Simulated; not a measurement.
# KPF6: valence-band photoemission

Aim: the valence spectrum of KPF6 from He I to hard X-rays, and which orbitals make each feature.

Calculated with an electronic-structure code; DFT, LDA, plane-wave PAW, default files, scalar-relativistic.

**1. The starting structure**

Symmetry: R-3m, No. 166, trigonal system. The conventional cell has a = 5.147 Å, b = 5.147 Å, c = 14.010 Å, α = 90.00°, β = 90.00°, γ = 120.00°. Nearest to K lie 12 F at 2.93 Å. Nearest to P lie 6 F at 1.62 Å. F has 1 P at 1.62 Å and 2 K at 2.93 Å nearest. Farther neighbours and most contacts between anions are not listed.

**2. The base run**

The base run gives the projected DOS, from which the spectra are built. The DOS is taken on a denser mesh than the density.

File input.yaml:

```yaml
crystal:
  lattice:
    - [2.5733843991, 1.4857441756, 4.6700258133]
    - [-2.5733843991, 1.4857441756, 4.6700258133]
    - [0.0, -2.9714883511, 4.6700258133]
  atoms:
    - { symbol: K, position: [0.5, 0.5, 0.5] }
    - { symbol: P, position: [0.0, 0.0, 0.0] }
    - { symbol: F, position: [0.08133798, 0.63705472, 0.08133798] }
    - { symbol: F, position: [0.08133798, 0.08133798, 0.63705472] }
    - { symbol: F, position: [0.63705472, 0.08133798, 0.08133798] }
    - { symbol: F, position: [0.36294528, 0.91866202, 0.91866202] }
    - { symbol: F, position: [0.91866202, 0.91866202, 0.36294528] }
    - { symbol: F, position: [0.91866202, 0.36294528, 0.91866202] }
kpoints:
  mp_grid: { grid: [6, 6, 6] }
  band_path:
    path:
      - [[0.0, 0.0, 0.0], [0.5, 0.5, 0.5], [0.765856, 0.234144, 0.5]]
      - [[0.5, -0.234144, 0.234144], [0.5, 0.0, 0.0], [0.0, 0.0, 0.0], [0.367072, -0.367072, 0.0]]
      - [[0.632928, 0.0, 0.367072], [0.5, 0.0, 0.5], [0.0, 0.0, 0.0]]
    npoints: 12
scf:
  occupations: { method: fermi_dirac, width: 0.02 }
  n_extra_bands: 20
hamiltonian:
  xc: lda
  pseudopotentials: { kind: paw }
output:
  forces: true
  stress: true
  dos:
    projected: true
    de: 0.05
    e_range: [-30, 12]
    nscf_kmesh: { grid: [10, 10, 10] }
  fatbands: true
```

Launch:

```sh
dft run input.yaml --threads 2 --pin off --max-ram 4096MiB --backend cpu --events-out ev --progress --plain --runs-dir out
```

Numbers of over 12 decimals in the logs are rounded to 6 here.

Output:

```text
scf.n_extra_bands = 20 over 28 filled bands (N_el = 56.0): the run solves 48 bands
Engine: dft, aarch64-unknown-linux-gnu
Pseudopotentials: kind: paw
Pseudopotential: K, paw, valence charge 9, recommended cutoff 420 eV (normal), K.paw
Pseudopotential: P, paw, valence charge 5, recommended cutoff 420 eV (normal), P.paw
Pseudopotential: F, paw, valence charge 7, recommended cutoff 420 eV (normal), F.paw
Functional definition: SPW92
  exchange = slater_x
  correlation = pw_c
Crystal: 8 atoms, lattice volume = 107.132 Å³
Basis set: ecut = 420 eV, 2097 PW (Γ)
Bands: 48, of which v1, the nominal top of the filled ones, is band 28 counted from 1 (27 counted from 0)
Symmetry: 12 space group operations
Space group: R-3m (ITA 166), of the structure as read, at distance tolerance 4.7e-5 Å
k-points: 32 of 216
Non-local potential: K, projectors of the file, l = 0: 3, l = 1: 2, l = 2: 2
Non-local potential: P, projectors of the file, l = 0: 2, l = 1: 2, l = 2: 2
Non-local potential: F, projectors of the file, l = 0: 2, l = 1: 2, l = 2: 1
PAW form: soft (Blöchl's): semilocal exchange-correlation on the pseudo side does not see the compensation charge
PAW frozen core: K, regenerated for the run's functional, and the local potential with it (the file was generated under x = pbe(κ = 0.804, μ = 0.219515), c = pbe(β = 0.066725))
PAW frozen core: P, regenerated for the run's functional, and the local potential with it (the file was generated under x = pbe(κ = 0.804, μ = 0.219515), c = pbe(β = 0.066725))
PAW frozen core: F, regenerated for the run's functional, and the local potential with it (the file was generated under x = pbe(κ = 0.804, μ = 0.219515), c = pbe(β = 0.066725))
PAW one-centre angular grid: K, 110 points (default); XC on 64 Gauss nodes
PAW one-centre angular grid: P, 110 points (default); XC on 64 Gauss nodes
PAW one-centre angular grid: F, 110 points (default); XC on 64 Gauss nodes
Initial density: superposition of atomic densities (neutral atoms: chi_scale 0, normalization atom), corrected by the library's trained network
Initial wavefunctions: pseudopotential atomic-orbital guess
Functional: x = slater, c = lda
SCF iter   1: F=—  HF=-6990.801090 eV  |F-HF|=—  |Δ(HF+E_count)|=         —  Δρ=1.71e-2  dr2=2.10e-1  ethr=1.77e-3  ⟨swp⟩=7.9  Hψ=9021  notcnv=0  defer=92
preconditioner: auto → Resta (q_TF=auto, 2.449 Å⁻¹)  ε∞=2.4  [insulator: Δε(μ)=7.095 eV  Ē_g=22.361 eV  σ=0.020 eV  W_gap=1.00  n_scr=26 (ndim 8)  ℏωp=26.8 eV  f_vac=0.171  D(μ)=0.00/eV (n_scr^D=0)  ε∞_Penn≈2.4]
SCF iter   2: F=—  HF=-6990.734302 eV  |F-HF|=—  |Δ(HF+E_count)|=   6.68e-2  Δρ=3.98e-3  dr2=7.33e-3  ethr=3.76e-4  ⟨swp⟩=3.7  Hψ=2963  notcnv=0  defer=385
SCF iter   3: F=—  HF=-6990.732266 eV  |F-HF|=—  |Δ(HF+E_count)|=   2.04e-3  Δρ=1.80e-3  dr2=2.24e-3  ethr=1.31e-5  ⟨swp⟩=2.6  Hψ=2013  notcnv=0  defer=386
SCF iter   4: F=—  HF=-6990.731688 eV  |F-HF|=—  |Δ(HF+E_count)|=   5.78e-4  Δρ=2.55e-4  dr2=3.58e-5  ethr=3.99e-6  ⟨swp⟩=2.2  Hψ=2048  notcnv=0  defer=386
SCF iter   5: F=—  HF=-6990.731696 eV  |F-HF|=—  |Δ(HF+E_count)|=   7.56e-6  Δρ=3.80e-5  dr2=1.36e-6  ethr=6.39e-8  ⟨swp⟩=2.1  Hψ=1817  notcnv=0  defer=386
SCF iter   6: F=-6990.731696 eV  HF=-6990.731696 eV  |F-HF|=3.78e-10  |Δ(HF+E_count)|=   6.79e-7  Δρ=6.54e-6  dr2=5.48e-8  ethr=1.79e-10  ⟨swp⟩=12.6  Hψ=9359  notcnv=0
SCF 1 converged in 6 iterations: F = -6990.731696 eV  dr2 = 5.48e-8
  greatest PAW one-centre occupation: 0.985 electrons in one spin orbital (limit 2), on the K atom at site 0 (counted from 0), in its partial waves of l = 0
NSCF: frozen V_eff on 87 k-points
NSCF: frozen V_eff on 116 k-points
SCF converged after 6 iterations
Free energy (F): -6990.731696 eV
Harris-Foulkes:  -6990.731696 eV  (|F-HF|=3.78e-10)
Internal energy: -6990.731696 eV  (E = F + TS)
E sigma→0 (E₀):  -6990.731696 eV
Fermi energy:    3.960557 eV
--- Per-component energies (eV) ---
  E_band       = -440.665504
  E_kinetic    = 1571.616353
  E_local      = -4721.033975  (includes V_loc(G=0)·N_el)
  E_nonlocal   = 498.510272
  E_hartree    = 1742.588035
  E_xc         = -664.185752
  E_vxc        = -833.100816  (∫ρ·V_xc dr)
  E_paw        = -2408.260710  (= ΣΔE_a)
  E_vpaw       = -441.843840  (= ΣTr[D̂ρ^β])
  E_aug_tail   = 0.012444  (compensation charges beyond the density's cutoff)
  E_ewald      = -3011.032726
  E_core_change = 1.054362  (= ΣΔE_core)
  E_smearing   = -0.000000  (= −TS)
  E_closure    = 0.000000  (closes the sum)
  Σ components = -6990.731696   (vs F -6990.731696, Δ=0.00e0)
--- Forces (eV/Å), atoms counted from 1 ---
  atom   1  K      0.00000000     0.00000000    -0.00000000
  atom   2  P     -0.00000000     0.00000000     0.00000000
  atom   3  F     -0.12630335     0.07292128     0.09293388
  atom   4  F     -0.00000000    -0.14584255     0.09293388
  atom   5  F      0.12630335     0.07292128     0.09293388
  atom   6  F     -0.12630335    -0.07292128    -0.09293388
  atom   7  F      0.00000000     0.14584255    -0.09293388
  atom   8  F      0.12630335    -0.07292128    -0.09293388
  max |Σ_I F_I| component: 0.00e0 eV/Å
--- Stress (GPa, compression-positive) ---
       -2.477130       0.000000      -0.000000
        0.000000      -2.477130       0.000000
       -0.000000       0.000000      -2.197167
  P = ⅓ Tr σ = -2.3838 GPa (-23.838 kbar)
--- Band table (eV; the first three rows and the last of 32) ---
  k-point 0: bands = [... 24 lower, -0.6632, 0.0743, 0.0743, 0.1720, 7.5979, 10.3853, 12.1624, 12.2368, ... 16 higher]
  k-point 1: bands = [... 24 lower, -0.6797, 0.0301, 0.0544, 0.1287, 7.9653, 10.4748, 11.9072, 12.1222, ... 16 higher]
  k-point 2: bands = [... 24 lower, -0.6734, -0.0701, -0.0327, 0.1104, 8.8692, 10.5800, 11.5225, 12.0727, ... 16 higher]
  k-point 31: bands = [... 24 lower, -0.6963, 0.1017, 0.2714, 0.2714, 9.2146, 10.3207, 11.1555, 11.2712, ... 16 higher]
```

Run time: 27 s. Hardware: 2 threads of Arm Neoverse V1, shared host; peak memory 0.5 GiB.

Numbers from this step:

```yaml
free_energy: -6990.7317 eV
fermi_energy: 3.961 eV
symmetry_operations: 12
pressure: -2.384 GPa
gap_on_the_k_mesh: 7.326 eV
zero_of_energy: valence-band maximum
share_of_occupied_states_in_no_projected_shell: 0.008 of the occupied states in the window
gap_on_the_path: 7.327 eV
least_direct_gap_on_the_path: 7.426 eV
valence_top_on_path: 0 eV
```

Electronic bands along the path, in eV, zero at the valence-band maximum; v1 is the highest filled band, c1 the lowest empty one:

| point | v4 | v3 | v2 | v1 |
| --- | --- | --- | --- | --- |
| Γ | -0.94 | -0.20 | -0.20 | -0.10 |
| halfway | -0.95 | -0.13 | -0.10 | -0.10 |
| T | -0.97 | -0.17 | 0.00 | 0.00 |
| halfway | -1.04 | -0.28 | -0.13 | -0.03 |
| H2 | -1.17 | -0.42 | -0.30 | -0.13 |
| jump to H0 | -1.17 | -0.42 | -0.30 | -0.13 |
| halfway | -1.10 | -0.42 | -0.27 | -0.25 |
| L | -0.93 | -0.43 | -0.33 | -0.16 |
| halfway | -0.95 | -0.28 | -0.27 | -0.16 |
| Γ | -0.94 | -0.20 | -0.20 | -0.10 |
| halfway | -1.04 | -0.36 | -0.23 | -0.22 |
| S0 | -1.11 | -0.42 | -0.36 | -0.14 |
| jump to S2 | -1.11 | -0.42 | -0.36 | -0.14 |
| halfway | -1.06 | -0.43 | -0.41 | -0.06 |
| F | -0.97 | -0.43 | -0.43 | -0.02 |
| halfway | -0.97 | -0.31 | -0.26 | -0.10 |
| Γ | -0.94 | -0.20 | -0.20 | -0.10 |

Of the projections kept (K p, P s, P p, F s, F p, not projected), the largest for each band there; the rest of the weight can lie on other orbitals:

| point | v4 | v3 | v2 | v1 |
| --- | --- | --- | --- | --- |
| Γ | F p 0.99 | F p 1.00 | F p 1.00 | F p 1.00 |
| T | F p 0.99 | F p 1.00 | F p 1.00 | F p 1.00 |
| H2 | F p 0.99 | F p 1.00 | F p 1.00 | F p 1.00 |
| H0 | F p 0.99 | F p 1.00 | F p 1.00 | F p 1.00 |
| L | F p 1.00 | F p 1.00 | F p 1.00 | F p 1.00 |
| Γ | F p 0.99 | F p 1.00 | F p 1.00 | F p 1.00 |

The DOS has structure finer than the step of the table below, so its rows give means over 2 eV, whole bins alone (the curve runs from -26.3 to 15.6 eV). Peaks (eV: height): total -25.2: 20, -21.2: 37.2, -20.3: 34.0, -8.9: 38.8; F 2p -3.6: 16.7, -3.3: 14.2, -1.3: 19.4, -0.4: 17.5; K 3p -8.9: 38.1; F 2s -23.4: 13.7, -21.2: 30.1, -20.3: 33.5; P 3p -21.2: 6.17, -5.5: 1.81, 11.2: 1.02, 14.5: 4.91.

* holds the states left over by the projection beside any projected weight of its own. DOS against E, zero at the valence-band maximum; means over each step; 7 of 9 lines; values in states/eV/cell:

| E (eV) | total | F 2p | K 3p | F 2s | P 3p | K 4p* | P 3s |
| --- | --- | --- | --- | --- | --- | --- | --- |
| -24 | 1.00 | 0.0692 | 2.2e-4 | 0.691 | 8.6e-5 | 0 | 0.204 |
| -22 | 3.00 | 0.0561 | 4.2e-4 | 2.42 | 0.505 | 0 | 1.5e-4 |
| -20 | 2.00 | 0.0158 | 4.3e-4 | 1.97 | 1.7e-4 | 0 | 1.8e-5 |
| -18 | 0 | 0 | 0 | 0 | 0 | 0 | 0 |
| -16 | 0 | 0 | 0 | 0 | 0 | 0 | 0 |
| -14 | 0 | 0 | 0 | 0 | 0 | 0 | 0 |
| -12 | 0 | 0 | 0 | 0 | 0 | 0 | 0 |
| -10 | 0.397 | 0.0203 | 0.367 | 0.00350 | 2.7e-4 | 4.6e-4 | 0.00432 |
| -8 | 3.60 | 0.606 | 2.59 | 0.207 | 0.00168 | 0.0138 | 0.176 |
| -6 | 2.94 | 2.23 | 0 | 0.262 | 0.389 | 0.0471 | 2.3e-4 |
| -4 | 3.15 | 3.02 | 0 | 0.0101 | 0.0115 | 0.0991 | 3.2e-4 |
| -2 | 7.43 | 7.26 | 0 | 0.0270 | 0.0137 | 0.0937 | 5.4e-4 |
| 0 | 3.49 | 3.47 | 0 | 0.00115 | 9.7e-4 | 0.00851 | 7.6e-5 |
| 2 | 0 | 0 | 0 | 0 | 0 | 0 | 0 |
| 4 | 0 | 0 | 0 | 0 | 0 | 0 | 0 |
| 6 | 0 | 0 | 0 | 0 | 0 | 0 | 0 |
| 8 | 0.391 | 0.0596 | 0 | 0.0531 | 0.00464 | 0.0125 | 0.0921 |
| 10 | 1.76 | 0.277 | 0 | 0.0738 | 0.0726 | 0.408 | 0.427 |
| 12 | 5.84 | 0.146 | 0 | 0.0642 | 0.429 | 5.01 | 0.0559 |
| 14 | 3.54 | 0.451 | 0 | 0.157 | 1.21 | 1.68 | 0.00354 |

Sums over each group's atoms; a table of it gives point samples, which can step over narrow peaks. Table of DOS of the group by E, zero at the valence-band maximum; values in states/eV:

| E (eV) | F3: F 2p | K1: K 3p | F3: F 2s | P2: P 3p | P2: P 3s | K1: K 4s | K1: K 3s |
| --- | --- | --- | --- | --- | --- | --- | --- |
| -7.5 | 0 | 0 | 0 | 0 | 0 | 0 | 0 |
| -5.0 | 3.12 | 0 | 0.409 | 0.583 | 1.4e-4 | 0.00334 | 0 |
| -2.5 | 4.38 | 0 | 0.0529 | 0.00494 | 1.5e-4 | 0.00218 | 0 |
| 0.0 | 5.04 | 0 | 9.6e-4 | 7.7e-4 | 2.0e-5 | 1.6e-4 | 0 |
| 2.5 | 0 | 0 | 0 | 0 | 0 | 0 | 0 |
| 5.0 | 0 | 0 | 0 | 0 | 0 | 0 | 0 |
| 7.5 | 0.0101 | 0 | 0.0234 | 3.5e-4 | 0.0158 | 0.0684 | 0 |
| 10.0 | 0.0334 | 0 | 0.00688 | 0.0108 | 0.0446 | 0.0840 | 0 |
| 12.5 | 0.0743 | 0 | 0.0301 | 0.246 | 0.0141 | 0.0799 | 0 |
| 15.0 | 0.305 | 0 | 0.0896 | 0.674 | 0.00222 | 0.0489 | 0 |

Simulated valence spectra by photon energy, shown to 13 eV, since a deeper line would dwarf them at some energies; the 100 % can be that line's tail at the edge; this run's widths, added to any smearing of the DOS itself: Gaussian 0.35 eV, Lorentzian 0.05 eV plus 0.03 an eV of depth. The intensity by binding energy, zero at the valence-band maximum; values in % of the maximum within 13 eV:

| binding energy (eV) | 100 eV | 1486.7 eV | 5950 eV | 9251.7 eV |
| --- | --- | --- | --- | --- |
| -1.0 | 0.615 | 0.290 | 0.276 | 0.310 |
| -0.5 | 1.45 | 0.541 | 0.403 | 0.419 |
| 0.0 | 38.9 | 11.3 | 5.33 | 4.44 |
| 0.5 | 39.0 | 11.3 | 5.37 | 4.49 |
| 1.0 | 63.2 | 18.4 | 8.71 | 7.27 |
| 1.5 | 81.7 | 24.1 | 11.9 | 10.3 |
| 2.0 | 11.7 | 3.77 | 2.27 | 2.18 |
| 2.5 | 28.1 | 9.22 | 5.72 | 5.52 |
| 3.0 | 35.6 | 11.2 | 6.37 | 5.91 |
| 3.5 | 56.6 | 16.9 | 8.56 | 7.46 |
| 4.0 | 6.89 | 2.55 | 1.85 | 1.89 |
| 4.5 | 3.60 | 2.21 | 2.40 | 2.73 |
| 5.0 | 24.3 | 16.3 | 19.0 | 21.9 |
| 5.5 | 35.4 | 22.9 | 26.2 | 30.2 |
| 6.0 | 4.02 | 3.07 | 3.59 | 4.13 |
| 6.5 | 1.48 | 1.74 | 2.15 | 2.48 |
| 7.0 | 1.33 | 2.24 | 2.92 | 3.38 |
| 7.5 | 3.00 | 5.70 | 8.27 | 9.92 |
| 8.0 | 14.0 | 25.5 | 40.0 | 49.2 |
| 8.5 | 10.6 | 32.2 | 35.9 | 38.3 |
| 9.0 | 24.9 | 92.0 | 91.9 | 91.9 |
| 9.5 | 3.83 | 13.6 | 13.9 | 14.1 |
| 10.0 | 1.16 | 3.81 | 4.14 | 4.35 |
| 10.5 | 0.620 | 1.94 | 2.26 | 2.46 |
| 11.0 | 0.416 | 1.27 | 1.59 | 1.78 |
| 11.5 | 0.316 | 0.967 | 1.29 | 1.50 |
| 12.0 | 0.261 | 0.813 | 1.16 | 1.38 |
| 12.5 | 0.229 | 0.737 | 1.11 | 1.35 |

Maxima picked by a test of local sharpness, so broad peaks and shoulders can be missing; peaks within 0.45 eV of a curve's cut are left out. Valence peaks, by row, the first 40 of 44 rows:

| photon energy (eV) | binding energy (eV) | height (% of the maximum within 13 eV) | main shell | its share (%) |
| --- | --- | --- | --- | --- |
| 100 | 25.2 | 4.329 | K 3s | 87.22 |
| 100 | 23.4 | 6.716 | F 2s | 78.25 |
| 100 | 21.2 | 21.32 | F 2s | 90.41 |
| 100 | 20.3 | 17.58 | F 2s | 96.92 |
| 100 | 8.9 | 27.06 | K 3p | 90.3 |
| 100 | 8.05 | 14.51 | F 2p | 66.3 |
| 100 | 5.3 | 45.08 | F 2p | 89.19 |
| 100 | 3.4 | 59.91 | F 2p | 99.67 |
| 100 | 2.75 | 40.31 | F 2p | 99.14 |
| 100 | 1.3 | 100 | F 2p | 99.85 |
| 100 | 0.2499 | 74.49 | F 2p | 99.92 |
| 1487 | 25.2 | 44.47 | K 3s | 94.51 |
| 1487 | 23.4 | 31.8 | F 2s | 80.73 |
| 1487 | 21.2 | 97 | F 2s | 97.11 |
| 1487 | 20.3 | 84.05 | F 2s | 99.04 |
| 1487 | 8.9 | 100 | K 3p | 97.16 |
| 1487 | 8.05 | 26.56 | F 2s | 42.72 |
| 1487 | 5.3 | 29.6 | F 2s | 51.34 |
| 1487 | 3.4 | 17.87 | F 2p | 95.38 |
| 1487 | 2.75 | 13 | F 2p | 87.8 |
| 1487 | 1.3 | 29.13 | F 2p | 97.88 |
| 1487 | 0.2499 | 21.51 | F 2p | 98.79 |
| 5950 | 25.2 | 140.6 | K 3s | 96.9 |
| 5950 | 23.4 | 61.67 | F 2s | 72.4 |
| 5950 | 21.2 | 167.3 | F 2s | 97.89 |
| 5950 | 20.3 | 146.3 | F 2s | 98.97 |
| 5950 | 8.9 | 100 | K 3p | 95.22 |
| 5950 | 8.05 | 41.47 | F 2s | 47.58 |
| 5950 | 5.3 | 34.07 | F 2s | 77.57 |
| 5950 | 3.4 | 9.03 | F 2p | 85.27 |
| 5950 | 2.75 | 7.819 | F 2p | 65.91 |
| 5950 | 1.3 | 13.91 | F 2p | 92.56 |
| 5950 | 0.2499 | 10.02 | F 2p | 95.76 |
| 9252 | 25.2 | 205.9 | K 3s | 97.35 |
| 9252 | 23.4 | 79.51 | F 2s | 69.61 |
| 9252 | 21.2 | 207.3 | F 2s | 97.94 |
| 9252 | 20.3 | 181.5 | F 2s | 98.88 |
| 9252 | 8.9 | 100 | K 3p | 93.92 |
| 9252 | 8.05 | 50.93 | F 2s | 48.02 |
| 9252 | 5.3 | 39.36 | F 2s | 83.22 |

The intensity has structure finer than the step of the table below, so its rows give means over 2 eV, whole bins alone (the curve runs from -26.3 to 1.43 eV). Peaks (eV: height): P K-beta -21.2: 87.8, -5.3: 99.5; P K-beta, E along x -21.2: 88.0, -5.3: 100; P K-beta, E along y -21.2: 88.0, -5.3: 100; P K-beta, E along z -21.3: 87.8, -5.3: 97.8; P L2,3 -23.4: 68.8, -8.1: 97.9.

Shapes are the site's partial DOS without matrix elements, which overweights lines from ligand s bands. Table of intensity by emission energy less the core level's binding energy, zero at the valence-band maximum; means over each step; 7 of 9 lines; values in % of the unpolarised maximum:

| emission energy less the core level's binding energy (eV) | P K-beta | P K-beta, E along x | P K-beta, E along y | P K-beta, E along z | P L2,3 | F K | F K, E along x |
| --- | --- | --- | --- | --- | --- | --- | --- |
| -24 | 4.58 | 4.55 | 4.55 | 4.65 | 29.8 | 0.387 | 0.392 |
| -22 | 43.0 | 42.8 | 42.8 | 43.5 | 9.02 | 0.414 | 0.424 |
| -20 | 26.4 | 26.6 | 26.6 | 25.8 | 1.01 | 0.279 | 0.286 |
| -18 | 3.36 | 3.37 | 3.37 | 3.33 | 0.403 | 0.0807 | 0.0814 |
| -16 | 1.32 | 1.33 | 1.33 | 1.32 | 0.248 | 0.0850 | 0.0851 |
| -14 | 0.817 | 0.820 | 0.820 | 0.813 | 0.221 | 0.117 | 0.117 |
| -12 | 0.723 | 0.728 | 0.728 | 0.715 | 0.329 | 0.195 | 0.194 |
| -10 | 1.08 | 1.12 | 1.12 | 0.987 | 2.34 | 0.732 | 0.710 |
| -8 | 2.70 | 2.77 | 2.77 | 2.54 | 34.3 | 4.57 | 4.53 |
| -6 | 42.7 | 43.2 | 43.2 | 41.6 | 1.12 | 14.2 | 14.0 |
| -4 | 17.3 | 16.6 | 16.6 | 18.8 | 0.317 | 26.0 | 26.3 |
| -2 | 3.36 | 3.32 | 3.32 | 3.45 | 0.225 | 50.2 | 50.3 |
| 0 | 1.05 | 1.00 | 1.00 | 1.14 | 0.0943 | 30.7 | 30.5 |

Sums over each group's atoms; left-over states aren't shared out by site. Site centres, by row:

| group | element | shell | occupied states | centre of occupied part (eV) | centre up to the window's top (eV) |
| --- | --- | --- | --- | --- | --- |
| K1 | K | 3s | 1.988 | -25.2 | -25.2 |
| K1 | K | 4s | 0.2112 | -12.16 | 7.992 |
| K1 | K | 3p | 5.912 | -8.901 | -8.901 |
| P2 | P | 3s | 0.7721 | -16.21 | -0.541 |
| P2 | P | 3p | 1.847 | -13.98 | 4.713 |
| F3 | F | 2s | 11.18 | -19.78 | -17.77 |
| F3 | F | 2p | 33.51 | -2.631 | -1.751 |

The broadened DOS, unweighted empty DOS has structure finer than the step of the table below, so its rows give means over 0.5 eV, whole bins alone (the curve runs from -0.975 to 15.0 eV). Peaks (eV: height): 9.43: 1.68, 12.33: 7.08, 14.43: 5.08.

Broadened DOS, unweighted empty DOS against E, zero at the valence-band maximum; means over each step:

E (eV), broadened DOS, unweighted empty DOS (states/eV/cell) and a bar:
```
      6.5       0.00 
      7.0       0.01 
      7.5       0.13 #
      8.0       0.36 ##
      8.5       0.64 ###
      9.0       1.17 #####
      9.5       1.46 #######
     10.0       1.30 ######
     10.5       2.69 ############
     11.0       3.31 ###############
     11.5       5.37 #########################
     12.0       6.47 ##############################
     12.5       6.56 ##############################
     13.0       3.82 #################
     13.5       2.89 #############
     14.0       3.69 #################
     14.5       4.68 #####################
```

Recipe: projected DOS times atomic cross section and asymmetry factor (unpolarised light, 54.7° from the beam), occupied states only, Fermi edge at 77 K, a Lorentzian width of 0.05 eV growing by 0.03 eV per eV of binding energy, and a resolution of 0.35 eV. Curves are cut 10 eV under the photon energy, above any shell that the free atom's threshold puts out of reach, or at the lower edge of the window: 26.3 eV at 100 eV, 26.3 eV at 1486.7 eV, 26.3 eV at 5950 eV and 26.3 eV at 9251.7 eV. A star in tables and legends marks shells that hold the states left over by the projection (0.8 % of the filled ones), a stand-in for orbitals that the files don't project on. Matrix elements of the solid and inelastic losses aren't modelled, nor non-dipole terms, which matter above 3 keV.

Share of each shell in the spectrum's area (%), by photon energy:

| shell | 100 eV | 1486.7 eV | 5950 eV | 9251.7 eV |
| --- | --- | --- | --- | --- |
| K 3s | 1.6 | 11.9 | 23.9 | 28.0 |
| K 3p | 6.2 | 16.8 | 10.2 | 8.0 |
| P 3s | 0.4 | 2.0 | 3.2 | 3.5 |
| F 2s | 16.1 | 53.7 | 58.0 | 57.3 |
| F 2p | 74.8 | 14.6 | 4.1 | 2.6 |

Cross sections used, in Mb an electron:

| shell | 100 eV | 1486.7 eV | 5950 eV | 9251.7 eV |
| --- | --- | --- | --- | --- |
| K 3s | 0.17 | 0.0019 | 7.7e-5 | 2.4e-5 |
| K 3p | 0.20 | 8.2e-4 | 9.9e-6 | 2.1e-6 |
| P 3s | 0.097 | 7.5e-4 | 2.4e-5 | 7.2e-6 |
| F 2s | 0.28 | 0.0014 | 3.0e-5 | 8.0e-6 |
| F 2p | 0.42 | 1.3e-4 | 6.9e-7 | 1.2e-7 |

At this level the gap is 7.33 eV on the path.

(Part 1 of 2 ends here.)

[Logs are printed without paths, hosts, clocks, repeated set-up lines and the standing remarks that a program may print on its own settings, such as how far it seeks lower states.]

[Hosts, paths, dates, database ids (printed as entryN), source tags and the programs' standing remarks are cut or masked in the printed files.]

[Maps of the electrostatic potential energy from the program leave out the sawtooth potential of an applied field or a dipole correction, so their vacuum need not be flat; work functions include it.]

[Peak lists hold at most the 14 tallest peaks of each spectrum; further lines can be left out.]
